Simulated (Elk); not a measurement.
# Collinear magnetic orders of SrMn2As2 with Elk

Wanted: the moments of SrMn2As2 and the energy of each order that was tried.

Calculated with Elk 11.2.3 (patched build); PBE; all-electron APW+lo, Dirac cores, scalar-relativistic bands.

**What experiment says.**

For SrMn2As2, trigonal CaAl2Si2-type (bulk crystal), “Metallic behavior induced by potassium doping of the trigonal antiferromagnetic insulator EuMn2As2” (2016, arxiv:1606.03969) quotes earlier work: moment (ordered moment per Mn) 3.6 ± 0.2 μB [literature value compiled in a comparison table].

## 1. The starting structure

The structure is trigonal, space group P-3m1 (No. 164). Conventional cell: a = 4.076 Å, b = 4.076 Å, c = 7.351 Å, α = 90.00°, β = 90.00°, γ = 120.00°. Nearest to Sr lie 6 As at 3.14 Å. Mn has 4 As at 2.43 to 2.48 Å nearest. Nearest to As lie 4 Mn at 2.43 to 2.48 Å and 3 Sr at 3.14 Å. Farther neighbours are not listed.

The cell comes from a database of computed structures and need not be the stable phase.

## 2. Run 1 (ferro ++)

Parallel moments need no larger cell; this start tests for a ferromagnetic state only.

Moments are seeded by fields in the spheres (the last three columns under atoms), set against the wanted direction and reduced each loop.

File elk.in:

```
tasks
  0
  33
  73

xctype
  20

rgkmax
  7.0

nempty
  12

swidth
  0.001837

reducebf
  0.5

epsengy
  1e-05

maxscl
  100

lmaxi
  3

spinpol
  .true.

sppath
  './'

avec
  7.70310947659 0.00000000000 0.00000000000
  -3.85155473839 6.67108849487 0.00000000000
  0.00000000000 0.00000000000 13.89225924422

atoms
  3
  'Sr.in'
  1
  0.0000000000 0.0000000000 0.0000000000   0.000000 0.000000 0.000000
  'Mn.in'
  2
  0.6666666700 0.3333333300 0.3876830000   0.000000 0.000000 -0.175000
  0.3333333300 0.6666666700 0.6123170000   0.000000 0.000000 -0.175000
  'As.in'
  2
  0.6666666700 0.3333333300 0.7179570000   0.000000 0.000000 0.000000
  0.3333333300 0.6666666700 0.2820430000   0.000000 0.000000 0.000000

ngridk
  10 10 4

plot3d
  0 0 0
  1 0 0
  0 1 0
  0 0 1
  21 21 37
```

The run is started by

```sh
$ OMP_NUM_THREADS=4 elk
```

Numbers of over 12 decimals in the logs are rounded to 6 here.

The program printed:

```text
Warning(gndstate): core states of species 3 leak from the muffin-tin :   0.3189598506E-03

--- INFO.OUT ---
┌─────────────────────────┐
│ Elk code version 11.2.3 │
└─────────────────────────┘

All units are atomic (Hartree, Bohr, etc.)

┌─────────────────────────────────────────────────┐
│ Ground-state run starting from atomic densities │
└─────────────────────────────────────────────────┘

Lattice vectors :
   7.703109477       0.000000000       0.000000000
  -3.851554738       6.671088495       0.000000000
   0.000000000       0.000000000       13.89225924

Reciprocal lattice vectors :
  0.8156687019      0.4709265446      -0.000000000
   0.000000000      0.9418530892       0.000000000
   0.000000000      -0.000000000      0.4522795894

Unit cell volume      :    713.8971546
Brillouin zone volume :   0.3474593110

Muffin-tin inner radius fraction :   0.1000000000E-01

Nuclei treated as point charges

Species : 1 (Sr)
 parameters loaded from : Sr.in
 name : strontium
 nuclear charge    :   -38.00000000
 electronic charge :    38.00000000
 atomic mass :    159721.4892
 muffin-tin radius :    2.600000000
 number of radial points in muffin-tin :   1193
 inner part over the whole radius :   0.9909106339E-02
 number on inner part of muffin-tin    :    847
 approximate nuclear radius :   0.8067967193E-04
 number of mesh points to nuclear radius :    415
 atomic positions (lattice), magnetic fields (Cartesian) :
  1 :   0.00000000  0.00000000  0.00000000    0.00000000  0.00000000  0.00000000

Species : 2 (Mn)
 parameters loaded from : Mn.in
 name : manganese
 nuclear charge    :   -25.00000000
 electronic charge :    25.00000000
 atomic mass :    100145.9370
 muffin-tin radius :    2.269126015
 number of radial points in muffin-tin :    993
 inner part over the whole radius :   0.9962542016E-02
 number on inner part of muffin-tin    :    699
 approximate nuclear radius :   0.7074591925E-04
 number of mesh points to nuclear radius :    331
 atomic positions (lattice), magnetic fields (Cartesian) :
  1 :  -0.33333333  0.33333333  0.38768300    0.00000000  0.00000000 -0.17500000
  2 :   0.33333333 -0.33333333 -0.38768300    0.00000000  0.00000000 -0.17500000

Species : 3 (As)
 parameters loaded from : As.in
 name : arsenic
 nuclear charge    :   -33.00000000
 electronic charge :    33.00000000
 atomic mass :    136573.7220
 muffin-tin radius :    2.269126015
 number of radial points in muffin-tin :    993
 inner part over the whole radius :   0.9868265398E-02
 number on inner part of muffin-tin    :    701
 approximate nuclear radius :   0.7712558785E-04
 number of mesh points to nuclear radius :    342
 atomic positions (lattice), magnetic fields (Cartesian) :
  1 :  -0.33333333  0.33333333 -0.28204300    0.00000000  0.00000000  0.00000000
  2 :   0.33333333 -0.33333333  0.28204300    0.00000000  0.00000000  0.00000000

Total number of atoms per unit cell :    5
Total muffin-tin volume :    269.3823970
 ratio of muffin-tin to unit cell volume :   0.3773406229

Spin treatment :
 spin-polarised
 global magnetic field (Cartesian) :    0.000000000       0.000000000       0.000000000
 collinear magnetisation in z-direction

Number of Bravais lattice symmetries :   24
Number of crystal symmetries         :   12
Crystal has inversion symmetry
Real symmetric eigensolver will be used

k-point grid :     10    10     4
k-point offset :    0.000000000       0.000000000       0.000000000
k-point set is reduced with full crystal symmetry group
Total number of k-points :       50

Muffin-tin radius times maximum |G+k| :    7.000000000
 using average radius
Maximum |G+k| for APW functions       :    2.997472516
Maximum (1/2)|G+k|²                   :    4.492420742
Maximum |G| for potential and density :    12.00000000
Constant for pseudocharge density :    8
 order of it for each species :   15  15  15
 order of it for pair densities of each species (exact exchange by exxq0 0: 15) :   12   9   9
Radial integration step length :    1

G-vector grid sizes :     30    30    54
Number of G-vectors :    20879

Maximum angular momentum used for
 APW functions            :    8
 outer part of muffin-tin :    6
 inner part of muffin-tin :    3

Total nuclear charge    :   -154.0000000
Total core charge       :    84.00000000
Total valence charge    :    70.00000000
Total excess charge     :    0.000000000
Total electronic charge :    154.0000000

Effective Wigner radius, rₛ :    1.034368867

Number of empty states         :     60
Total number of valence states :    192
Total number of core states    :     84

Third-order local-orbitals added for an l without core states : T
Total number of local-orbitals :     94

Exchange-correlation functional :     20     0     0
 Perdew-Burke-Ernzerhof, Phys. Rev. Lett. 77, 3865 (1996)
 gradient requirement :    1
 generalised gradient approximation (GGA)

Smearing type :    3
 Fermi-Dirac
Smearing width :   0.1837000000E-02
Effective electronic temperature (K) :    580.0787206

Mixing type :    3
 Broyden mixing, J. Phys. A: Math. Gen. 17, L317 (1984)

Kohn-Sham potential initialised from atomic data

┌──────────────────────────────┐
│ Self-consistent loop started │
└──────────────────────────────┘

┌─────────────────┐
│ Loop number : 1 │
└─────────────────┘

Energies :
 Fermi                       :     0.118826
 sum of occupied eigenvalues :     -5843.7060146723
 electron kinetic            :      10247.504861416
 core electron kinetic       :      9597.5305844812
 Coulomb                     :     -19889.928412349
 Coulomb potential           :     -15577.444570721
 nuclear-nuclear             :     -1271.2165899004
 electron-nuclear            :     -21689.556052275
 Hartree                     :      3070.8442298261
 Madelung                    :     -12101.206126989
 xc potential                :     -513.53067107639
 xc effective B-field        :    -0.240291
 external B-field            :      0.000000
 exchange                    :     -370.68579505852
 correlation                 :     -7.411835
 electron entropic           :    -0.11521582969490E-02
 total energy                :     -10020.522333583
 (external B-field energy excluded from total)

Density of states at Fermi energy :    101.7329384
 (states/Hartree/unit cell)

Estimated indirect band gap :   0.1887596252E-03
 from k-point 12 to k-point 18
Estimated direct band gap   :   0.1046984975E-02
 at k-point 5

Charges :
 core                        :    84.00000000
 valence                     :    70.00000000
 interstitial                :    8.032918102
 muffin-tins (core leakage)
  species : 1 (Sr)
   atom 1                    :    35.89992920     (  0.2878076457E-04)
  species : 2 (Mn)
[...]
atom 2                    :    2.480574021
  species : 3 (As)
   atom 1                    :  -0.9216392633E-01
   atom 2                    :  -0.9216392633E-01
 total in muffin-tins        :    4.773523500
 total moment                :    4.927308935

┌─────────────────┐
│ Loop number : 2 │
└─────────────────┘

Energies :
 Fermi                       :     0.121110
 sum of occupied eigenvalues :     -5843.5010290867
 electron kinetic            :      10249.399157474
 core electron kinetic       :      9597.8220322016
 Coulomb                     :     -19889.647779090
 Coulomb potential           :     -15577.907145581
 nuclear-nuclear             :     -1271.2165899004
 electron-nuclear            :     -21688.521456185
 Hartree                     :      3070.0902669954
 Madelung                    :     -12100.694206300
 xc potential                :     -514.76237278538
 xc effective B-field        :    -0.241633
 external B-field            :      0.000000
 exchange                    :     -370.64488248537
 correlation                 :     -7.411445
 electron entropic           :    -0.11802611033092E-02
 total energy                :     -10018.306129001
 (external B-field energy excluded from total)

Density of states at Fermi energy :    104.7260398
 (states/Hartree/unit cell)

Estimated indirect band gap :   0.3919813733E-03
 from k-point 5 to k-point 18
Estimated direct band gap   :   0.1787392925E-02
 at k-point 18

Charges :
 core                        :    84.00000000
 valence                     :    70.00000000
 interstitial                :    8.065296709
 muffin-tins (core leakage)
  species : 1 (Sr)
   atom 1                    :    35.90728783     (  0.2877120275E-04)
  species : 2 (Mn)
   atom 1                    :    23.83178154     ( -0.2214484578E-06)
   atom 2                    :    23.83178154     ( -0.2214484578E-06)
  species : 3 (As)
   atom 1                    :    31.18192619     (  0.3255391909E-03)
   atom 2                    :    31.18192619     (  0.3255391909E-03)
 total in muffin-tins        :    145.9347033
 total calculated charge     :    153.9988818
 total charge                :    154.0000000
 error                       :   0.1118206035E-02

Moments :
 interstitial                :   0.1610708239
 muffin-tins
  species : 1 (Sr)
   atom 1                    :  -0.2988171445E-02
  species : 2 (Mn)
   atom 1                    :    2.487061027
   atom 2                    :    2.487061027
  species : 3 (As)
   atom 1                    :  -0.9099844568E-01
   atom 2                    :  -0.9099844568E-01
 total in muffin-tins        :    4.789136991
 total moment                :    4.950207815

RMS change in Kohn-Sham potential (target) :    4.045366178     (  0.1000000000E-05)
Absolute change in total energy (target)   :    2.216204582     (  0.1000000000E-04)

[... loops 3 to 24 left out ...]

┌──────────────────┐
│ Loop number : 25 │
└──────────────────┘

Energies :
 Fermi                       :     0.239699
 sum of occupied eigenvalues :     -5828.0318741816
 electron kinetic            :      10245.433386166
 core electron kinetic       :      9596.8251815430
 Coulomb                     :     -19887.114735268
 Coulomb potential           :     -15582.223707182
 nuclear-nuclear             :     -1271.2165899004
 electron-nuclear            :     -21678.933818818
 Hartree                     :      3063.0356734502
 Madelung                    :     -12096.002881677
 xc potential                :     -490.92987069896
 xc effective B-field        :    -0.311682
 external B-field            :      0.000000
 exchange                    :     -370.32314991616
 correlation                 :     -7.405571
 electron entropic           :    -0.13319883354888E-02
 total energy                :     -10019.411402475
 (external B-field energy excluded from total)

Density of states at Fermi energy :    119.1125475
 (states/Hartree/unit cell)

Estimated indirect band gap :   0.1010281043E-02
 from k-point 33 to k-point 18
Estimated direct band gap   :   0.2033765611E-02
 at k-point 18

Charges :
 core                        :    84.00000000
 valence                     :    70.00000000
 interstitial                :    8.434744758
 muffin-tins (core leakage)
  species : 1 (Sr)
   atom 1                    :    36.01799143     (  0.2845827889E-04)
  species : 2 (Mn)
   atom 1                    :    23.52290030     ( -0.2214487456E-06)
   atom 2                    :    23.52290030     ( -0.2214487456E-06)
  species : 3 (As)
   atom 1                    :    31.25073161     (  0.3189598514E-03)
   atom 2                    :    31.25073161     (  0.3189598514E-03)
 total in muffin-tins        :    145.5652552
 total calculated charge     :    153.9989117
 total charge                :    154.0000000
 error                       :   0.1088302348E-02

Moments :
 interstitial                :   0.3932336244
 muffin-tins
  species : 1 (Sr)
   atom 1                    :   0.7703889008E-02
  species : 2 (Mn)
   atom 1                    :    2.804541046
   atom 2                    :    2.804541046
  species : 3 (As)
   atom 1                    :  -0.1096473845
   atom 2                    :  -0.1096473845
 total in muffin-tins        :    5.397491212
 total moment                :    5.790724836

RMS change in Kohn-Sham potential (target) :   0.1611050102E-07 (  0.1000000000E-05)
Absolute change in total energy (target)   :   0.5781826985E-05 (  0.1000000000E-04)

Convergence targets achieved

┌──────────────────┐
│ Loop number : 26 │
└──────────────────┘

Energies :
 Fermi                       :     0.239699
 sum of occupied eigenvalues :     -5828.0318737484
 electron kinetic            :      10245.433386402
 core electron kinetic       :      9596.8251815991
 Coulomb                     :     -19887.114735247
 Coulomb potential           :     -15582.223706953
 nuclear-nuclear             :     -1271.2165899004
 electron-nuclear            :     -21678.933819021
 Hartree                     :      3063.0356736743
 Madelung                    :     -12096.002881770
 xc potential                :     -490.92987087778
 xc effective B-field        :    -0.311682
 external B-field            :      0.000000
 exchange                    :     -370.32314986393
 correlation                 :     -7.405571
 electron entropic           :    -0.13319874264531E-02
 total energy                :     -10019.411402170
 (external B-field energy excluded from total)

Density of states at Fermi energy :    119.1124722
 (states/Hartree/unit cell)

Estimated indirect band gap :   0.1010298204E-02
 from k-point 33 to k-point 18
Estimated direct band gap   :   0.2033769667E-02
 at k-point 18

Charges :
 core                        :    84.00000000
 valence                     :    70.00000000
 interstitial                :    8.434744739
 muffin-tins (core leakage)
  species : 1 (Sr)
   atom 1                    :    36.01799142     (  0.2845828067E-04)
  species : 2 (Mn)
   atom 1                    :    23.52290032     ( -0.2214491257E-06)
   atom 2                    :    23.52290032     ( -0.2214491257E-06)
  species : 3 (As)
   atom 1                    :    31.25073160     (  0.3189598506E-03)
   atom 2                    :    31.25073160     (  0.3189598506E-03)
 total in muffin-tins        :    145.5652553
 total calculated charge     :    153.9989117
 total charge                :    154.0000000
 error                       :   0.1088302351E-02

Moments :
 interstitial                :   0.3932340168
 muffin-tins
  species : 1 (Sr)
   atom 1                    :   0.7703926619E-02
  species : 2 (Mn)
   atom 1                    :    2.804540493
   atom 2                    :    2.804540493
  species : 3 (As)
   atom 1                    :  -0.1096474035
   atom 2                    :  -0.1096474035
 total in muffin-tins        :    5.397490106
 total moment                :    5.790724122

┌──────────────────────────────┐
│ Self-consistent loop stopped │
└──────────────────────────────┘

Warning : core states of species 3 leak from the muffin-tin :   0.3189598506E-03

Wrote STATE.OUT
```

The job ended after 15 min (4 threads of Arm Neoverse N1, shared host; peak memory 0.57 GiB).

Spin moment in the muffin-tin sphere by atom:

```
atom  spin moment in the muffin-tin sphere (μB)
 Sr1                                       0.01
 Mn2                                       2.80
 Mn3                                       2.80
 As4                                      -0.11
 As5                                      -0.11
```

This step gave:

| Quantity | Value |
| --- | --- |
| density of states at the Fermi level | 4.377 states/eV/cell |
| moment between the spheres | 0.3932 μB |
| magnetization | 5.791 μB |
| final state | ferromagnetic |

After 26 cycles the largest moment stands at 2.80 μB.

(Continued in part 2 of 2.)

[Logs and program files are shortened in this print: banners, set-up blocks, solver, clock and traceback lines can be left out without a mark of their own.]

[Logs are printed without paths, hosts, clocks, repeated set-up lines and the standing remarks that a program may print on its own settings, such as how far it seeks lower states.]

[Hosts, paths, dates, database ids (printed as entryN), source tags and the programs' standing remarks are cut or masked in the printed files.]

[Where a cell is said to come from a database of computed structures, the database is the Materials Project.]
